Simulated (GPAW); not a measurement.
Records of electronic-structure calculations.

**SnS2 (P6_3mc): G0W0 with GPAW, start to end**

The structure is hexagonal, space group P6_3mc (No. 186). The conventional cell has a = 3.676 Å, b = 3.676 Å, c = 12.339 Å, α = 90.00°, β = 90.00°, γ = 120.00°. Nearest to Sn lie 6 S at 2.58 Å. Nearest to S lie 3 Sn at 2.58 Å. S has 3 Sn at 2.58 Å nearest. Farther neighbours and most contacts between anions are not listed.

```xyz
6
Lattice="3.6758 0.0000 0.0000 -1.8379 3.1834 0.0000 0.0000 0.0000 12.3389" Properties=species:S:1:pos:R:3 pbc="T T T"
Sn    0.0000    2.1223    7.7118
Sn    1.8379    1.0611    1.5424
S     1.8379    1.0611    9.1728
S     0.0000    2.1223    3.0034
S     0.0000    0.0000    0.0813
S     0.0000    0.0000    6.2508
```

| Property | Result |
| --- | --- |
| method | DFT, LDA, plane waves, PAW (and 1 further level or step) |
| program | GPAW 26.7.0 |
| settings of one run | cutoff 450 eV, GPAW PAW setups 1.2.1 data release, 3×3×1 k-mesh, nbands 125 |
| cost | 3 runs, 35 s in all on 4 MPI ranks of Arm Neoverse V2, shared host (the runs of this entry) |
| notes | The cell and positions are those that the Materials Project relaxed with its own functionals (PBE, PBE+U or r2SCAN), kept fixed. This is not the form that SnS2 usually takes at ambient conditions. Limits: no spin-orbit coupling. Only 2 of the mesh’s irreducible points were corrected, so a valley elsewhere could overtake. Bands and cutoff are finite, so the gap is not at the basis limit. The miss can reach some tenths of an eV and take either sign; the mesh is an error of its own. The 3×3×1 mesh is coarse for this cell, which bears on the long-range parts of exchange and screening. |
| LDA gap | 1.24 eV, indirect |
| G0W0 gap on the mesh | 2.92 eV |
| G0W0 gap over the zone (rigid shift) | 2.34 eV |
| GW settings | 3×3×1 mesh, 115 bands, screening to 50 eV, Godby-Needs plasmon pole |
| known limits | not at the basis limit; no spin-orbit coupling; coarse k mesh |

G0W0 moves the gap on the mesh from 1.82 eV to 2.92 eV (+1.11 eV), with Z of 0.77 and 0.80 at the edges. The mesh misses the band edges by 0.58 eV in all; a rigid shift gives 2.34 eV for the zone.

[Paths, hosts, dates, memory and timing lines, banners, echoed tables and standing remarks are left out of the program output.]

[Logs are printed without paths, hosts, clocks, repeated set-up lines and the standing remarks that a program may print on its own settings, such as how far it seeks lower states.]

[Runs of the session that timed out or met a known fault of the program may be left out.]

[Hosts, paths, dates, database ids (printed as entryN), source tags and the programs' standing remarks are cut or masked in the printed files.]
